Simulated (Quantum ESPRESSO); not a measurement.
**MnSb: magnetism against volume**

Aim: follow moments and order energies of MnSb with volume.

Method: PBE; plane waves with GBRV 1.5 PBE potentials, no spin-orbit coupling, in Quantum ESPRESSO 7.5.

This is a report of a sequence of runs, with most program output left out.

The database entry behind the starting cell differs from later determinations by our own check (a about 0.5 % long), so it need not match the best structure at ambient conditions.

### Step 1. Starting point

The structure is hexagonal, space group P6_3/mmc (No. 194). The conventional cell has a = 4.150 Å, b = 4.150 Å, c = 5.780 Å, α = 90.00°, β = 90.00°, γ = 120.00°. Nearest to Mn lie 6 Sb at 2.80 Å and 2 Mn at 2.89 Å. Sb has 6 Mn at 2.80 Å nearest. Farther neighbours are not listed.

The cell comes from the Crystallography Open Database.

### Step 2. Volume 0.92, ferro ++

All lengths scale alike; the factor is that of the volume. Atoms keep their fractional places. Seeded atoms are those given a starting moment.

File pw.in:

```
&CONTROL
  calculation = 'scf'
  prefix = 'pwscf'
  outdir = './tmp'
  pseudo_dir = './pseudo'
  disk_io = 'nowf'
  tprnfor = .true.
  tstress = .true.
/
&SYSTEM
  ibrav = 0
  celldm(1) = 8
  nat = 4
  ntyp = 2
  ecutwfc = 40
  ecutrho = 280
  nbnd = 43
  occupations = 'smearing'
  smearing = 'fd'
  degauss = 0.00367493
  nspin = 2
  starting_magnetization(1) = 0.2333
  starting_magnetization(2) = 0
/
&ELECTRONS
  conv_thr = 8d-09
  electron_maxstep = 150
  mixing_beta = 0.3
/
ATOMIC_SPECIES
Mn     54.9380 mn_pbe_v1.5.uspp.F.UPF
Sb    121.7600 sb_pbe_v1.4.uspp.F.UPF
CELL_PARAMETERS alat
   0.9534243788396    0.0000000000000    0.0000000000000
  -0.4767121894186    0.8256897326619    0.0000000000000
   0.0000000000000    0.0000000000000    1.3279019059483
ATOMIC_POSITIONS crystal
Mn      0.0000000000    0.0000000000    0.0000000000
Mn      0.0000000000    0.0000000000    0.5000000000
Sb      0.3333333333    0.6666666667    0.2500000000
Sb      0.6666666667    0.3333333333    0.7500000000
K_POINTS automatic
8 8 8 0 0 0
```

Command:

```
$ OMP_NUM_THREADS=1 mpirun -n 2 pw.x -nk 2 -in pw.in > pw.out
```

Wall time 46 s (2 MPI ranks of AMD EPYC 9R45, shared host); peak memory 0.39 GiB; 92 s of CPU time.

Spin moment in the atom's sphere by atom:

| atom | spin moment in the atom's sphere (μB) |
| --- | --- |
| Mn1 | 3.18 |
| Mn2 | 3.18 |
| Sb3 | -0.11 |
| Sb4 | -0.11 |

Read from the output:

* smearing term TS: 0.02155 eV
* pressure: 1.877 GPa
* magnetization: 6.251 μB
* absolute magnetization: 7.052 μB
* final state: ferromagnetic

### Step 3. Volume 0.92, antiferro +-

Edit pw.in of step 2 so:

```diff
@@ -13,6 +13,6 @@
   nat = 4
-  ntyp = 2
+  ntyp = 3
   ecutwfc = 40
   ecutrho = 280
-  nbnd = 43
+  nbnd = 39
   occupations = 'smearing'
@@ -22,3 +22,4 @@
   starting_magnetization(1) = 0.2333
-  starting_magnetization(2) = 0
+  starting_magnetization(2) = -0.2333
+  starting_magnetization(3) = 0
 /
@@ -30,3 +31,4 @@
 ATOMIC_SPECIES
-Mn     54.9380 mn_pbe_v1.5.uspp.F.UPF
+Mn1    54.9380 mn_pbe_v1.5.uspp.F.UPF
+Mn2    54.9380 mn_pbe_v1.5.uspp.F.UPF
 Sb    121.7600 sb_pbe_v1.4.uspp.F.UPF
@@ -37,4 +39,4 @@
 ATOMIC_POSITIONS crystal
-Mn      0.0000000000    0.0000000000    0.0000000000
-Mn      0.0000000000    0.0000000000    0.5000000000
+Mn1     0.0000000000    0.0000000000    0.0000000000
+Mn2     0.0000000000    0.0000000000    0.5000000000
 Sb      0.3333333333    0.6666666667    0.2500000000
```

Wall time 59 s (2 MPI ranks); peak memory 0.48 GiB; 2 min of CPU time.

Spin moment in the atom's sphere by atom:

| atom | spin moment in the atom's sphere (μB) |
| --- | --- |
| Mn1 | 3.10 |
| Mn2 | -3.10 |
| Sb3 | 0.00 |
| Sb4 | 0.00 |

This step gave:

- smearing term TS: 0.03454 eV
- pressure: 1.475 GPa
- magnetization: 0 μB
- absolute magnetization: 6.761 μB
- final state: antiferromagnetic

### Step 4. Volume 0.92, no spin polarisation

Edit pw.in of step 3 so:

```diff
@@ -13,3 +13,3 @@
   nat = 4
-  ntyp = 3
+  ntyp = 2
   ecutwfc = 40
@@ -20,6 +20,2 @@
   degauss = 0.00367493
-  nspin = 2
-  starting_magnetization(1) = 0.2333
-  starting_magnetization(2) = -0.2333
-  starting_magnetization(3) = 0
 /
@@ -31,4 +27,3 @@
 ATOMIC_SPECIES
-Mn1    54.9380 mn_pbe_v1.5.uspp.F.UPF
-Mn2    54.9380 mn_pbe_v1.5.uspp.F.UPF
+Mn     54.9380 mn_pbe_v1.5.uspp.F.UPF
 Sb    121.7600 sb_pbe_v1.4.uspp.F.UPF
@@ -39,4 +34,4 @@
 ATOMIC_POSITIONS crystal
-Mn1     0.0000000000    0.0000000000    0.0000000000
-Mn2     0.0000000000    0.0000000000    0.5000000000
+Mn      0.0000000000    0.0000000000    0.0000000000
+Mn      0.0000000000    0.0000000000    0.5000000000
 Sb      0.3333333333    0.6666666667    0.2500000000
```

Elapsed: 22 s, on 2 MPI ranks; peak memory 0.24 GiB; 43 s of CPU time.

Read from the output:

- smearing term TS: 0.08041 eV
- pressure: -11.21 GPa
- final state: non-magnetic (no spin polarisation)

### Step 5. Volume 1.08, ferro ++

Edit pw.in of step 4 so:

```diff
@@ -16,3 +16,3 @@
   ecutrho = 280
-  nbnd = 39
+  nbnd = 43
   occupations = 'smearing'
@@ -20,2 +20,5 @@
   degauss = 0.00367493
+  nspin = 2
+  starting_magnetization(1) = 0.2333
+  starting_magnetization(2) = 0
 /
@@ -30,5 +33,5 @@
 CELL_PARAMETERS alat
-   0.9534243788396    0.0000000000000    0.0000000000000
-  -0.4767121894186    0.8256897326619    0.0000000000000
-   0.0000000000000    0.0000000000000    1.3279019059483
+   1.0057689606366    0.0000000000000    0.0000000000000
+  -0.5028844803183    0.8710214702481    0.0000000000000
+   0.0000000000000    0.0000000000000    1.4008059258992
 ATOMIC_POSITIONS crystal
```

Run time: 48 s. Hardware: 2 MPI ranks; peak memory 0.38 GiB.

This step gave:

| Quantity | Value |
| --- | --- |
| smearing term TS | 0.01919 eV |
| pressure | -5.943 GPa |
| magnetization | 7.157 μB |
| absolute magnetization | 8.149 μB |
| final state | ferromagnetic |
| largest moment | 3.692 μB |

### Step 6. A faulty input

As a test, an input with a fault in it is run.

Edit pw.in of step 5 so:

```diff
@@ -11,3 +11,2 @@
   ibrav = 0
-  celldm(1) = 8
   nat = 4
@@ -26,3 +25,3 @@
   conv_thr = 8d-09
-  electron_maxstep = 150
+  electron_maxstep = 100
   mixing_beta = 0.3
@@ -32,6 +31,6 @@
 Sb    121.7600 sb_pbe_v1.4.uspp.F.UPF
-CELL_PARAMETERS alat
-   1.0057689606366    0.0000000000000    0.0000000000000
-  -0.5028844803183    0.8710214702481    0.0000000000000
-   0.0000000000000    0.0000000000000    1.4008059258992
+CELL_PARAMETERS angstrom
+   4.1500000000    0.0000000000    0.0000000000
+  -2.0750000000    3.5940054257    0.0000000000
+   0.0000000000    0.0000000000    5.7800000000
 ATOMIC_POSITIONS crystal
@@ -43 +42,3 @@
 8 8 8 0 0 0
+HUBBARD {ortho-atomic}
+U Mn-6f 5.0
```

Run time: 0.68 s. Hardware: 2 MPI ranks; peak memory 0.05 GiB.

The program refused the input before any cycle.

The program's message: “determine_hubbard_occ (1): Mismatch between the requested and available manifolds”

The fault put into the input: a U on a shell that the file lacks.

### Step 7. Trends

The runs not shown differ from these in the moved quantity alone.

States, by row:

| volume | ferro ++ | antiferro +- | no spin polarisation |
| --- | --- | --- | --- |
| 0.92 | ferromagnetic | antiferromagnetic | non-magnetic |
| 0.96 | ferromagnetic | antiferromagnetic | non-magnetic |
| 1 | ferromagnetic | antiferromagnetic | non-magnetic |
| 1.04 | ferromagnetic | antiferromagnetic | non-magnetic |
| 1.08 | ferromagnetic | antiferromagnetic | non-magnetic |

Largest site moment against volume:

| volume (factor) | ferro ++ (μB) | antiferro +- (μB) |
| --- | --- | --- |
| 0.9200 | 3.18 | 3.10 |
| 0.9600 | 3.34 | 3.27 |
| 1.0000 | 3.46 | 3.41 |
| 1.0400 | 3.58 | 3.54 |
| 1.0800 | 3.69 | 3.65 |

Energy less that of the parallel start against volume; values in meV a seeded atom:

| volume (factor) | antiferro +- | no spin polarisation |
| --- | --- | --- |
| 0.9200 | 106 | 748 |
| 0.9600 | 111 | 891 |
| 1.0000 | 115 | 1034 |
| 1.0400 | 118 | 1174 |
| 1.0800 | 122 | 1311 |

Energy over the lowest against volume; values in meV an atom:

| volume (factor) | ferro ++ | antiferro +- | no spin polarisation |
| --- | --- | --- | --- |
| 0.9200 | 3.68 | 56.5 | 378 |
| 0.9600 | 0 | 55.4 | 446 |
| 1.0000 | 9.58 | 67.2 | 526 |
| 1.0400 | 29.9 | 89.2 | 617 |
| 1.0800 | 58.3 | 119 | 714 |

### Step 8. Summary of results

```json
{"moment, parallel start": "3.18 to 3.69 μB", "states met from these starts": "antiferromagnetic and ferromagnetic"}
```

In words: The moment of the parallel start goes from 3.18 μB at 0.92 to 3.69 μB at 1.08. The net moment of the cell goes from 6.25 to 7.16 μB. The radius of the spheres follows the nearest distance, so part of the change of the site moments is the spheres'. The largest moment of the start antiferro +- lies between 3.10 and 3.65 μB. The start antiferro +- lies over the parallel one at every finished point, by 106 to 122 meV a seeded atom.

[Logs and program files are shortened in this print: banners, set-up blocks, solver, clock and traceback lines can be left out without a mark of their own.]

[Logs are printed without paths, hosts, clocks, repeated set-up lines and the standing remarks that a program may print on its own settings, such as how far it seeks lower states.]

[Hosts, paths, dates, database ids (printed as entryN), source tags and the programs' standing remarks are cut or masked in the printed files.]

[Where a cell is said to come from a database of computed structures, the database is the Materials Project.]
